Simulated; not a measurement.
## ZrN (Fm-3m): heat capacity C_V against temperature, fitted and tested on a withheld row

System: ZrN (Fm-3m), 1 Zr and 1 N in the cell. Cell as run: a = 3.219, b = 3.219, c = 3.219 Å, angles 60.0, 60.0, 60.0°, 2 atoms. From the study “ZrN (Fm-3m): phonons and vibrational spectra”.

Method: DFT PBEsol, scalar-relativistic, plane waves, PAW. Settings shared by all rows: cutoff 420 eV, 20×20×20 k-mesh, 4×4×4 q-mesh, Methfessel-Paxton occupations, smearing width 0.2 eV. The phonon runs are without spin polarisation, although the cell has an odd electron count. These are harmonic frequencies at zero temperature: anharmonic shifts, linewidths and thermal expansion are left out.

Harmonic thermodynamic functions per atom, from the density of states. Interpolated from a 4×4×4 q mesh.

Results; the value marked ? is withheld:

```csv
temperature (K),heat capacity C_V (J/mol-atom/K)
0,0.00
50,2.07
100,7.72
200,15.57
300,19.66
400,21.68
500,?
600,23.38
700,23.78
800,24.04
900,24.22
1000,24.36
```

**Question.** What heat capacity C_V should the row at temperature = 500 K hold? Fit a suitable law to the other rows.

**Law.** At high temperature the harmonic heat capacity approaches 3R as C_V = 3R (1 − Θ²/20T² + b/T⁴), a parabola in 1/T², with Θ the second-moment Debye temperature. Only rows above 0.85 × 3R are used. In symbols, C_V = c0 + c1 w + c2 w², w = 10⁴/T², with heat capacity C_V in J/mol-atom/K.

**Fit.** Least squares on 6 rows gives c0 = 24.9374, c1 = -59.1579 and c2 = 112.62.

```csv
temperature (K),w,computed,fit,computed − fit
400,0.0625,21.68,21.680,0.000
600,0.027778,23.38,23.381,-0.001
700,0.020408,23.78,23.777,0.003
800,0.015625,24.04,24.041,-0.001
900,0.012346,24.22,24.224,-0.004
1000,0.01,24.36,24.357,0.003
```

The intercept, 24.94, stands against 3R = 24.94 J/(mol K). From the linear term, Θ = √(−20 × 10⁴ c1 / c0) = 689 K.

**Prediction.** At temperature = 500 K, w = 0.04, so the law predicts 22.751 J/mol-atom/K. The computed value is 22.75 J/mol-atom/K, within one unit of its last digit of the prediction. The row lies between fitted rows, so this is an interpolation. The miss is of the size of the rounding of the printed values.

The run (DFPT phonons, PBEsol, ZrN, 2 atoms, k-mesh 20×20×20, cutoff 420 eV, q-mesh 4×4×4) took 13 min on 4 threads of Intel Xeon at 2.70GHz, shared host.

[Logs are printed without paths, hosts, clocks, repeated set-up lines and the standing remarks that a program may print on its own settings, such as how far it seeks lower states.]

[Hosts, paths, dates, database ids (printed as entryN), source tags and the programs' standing remarks are cut or masked in the printed files.]
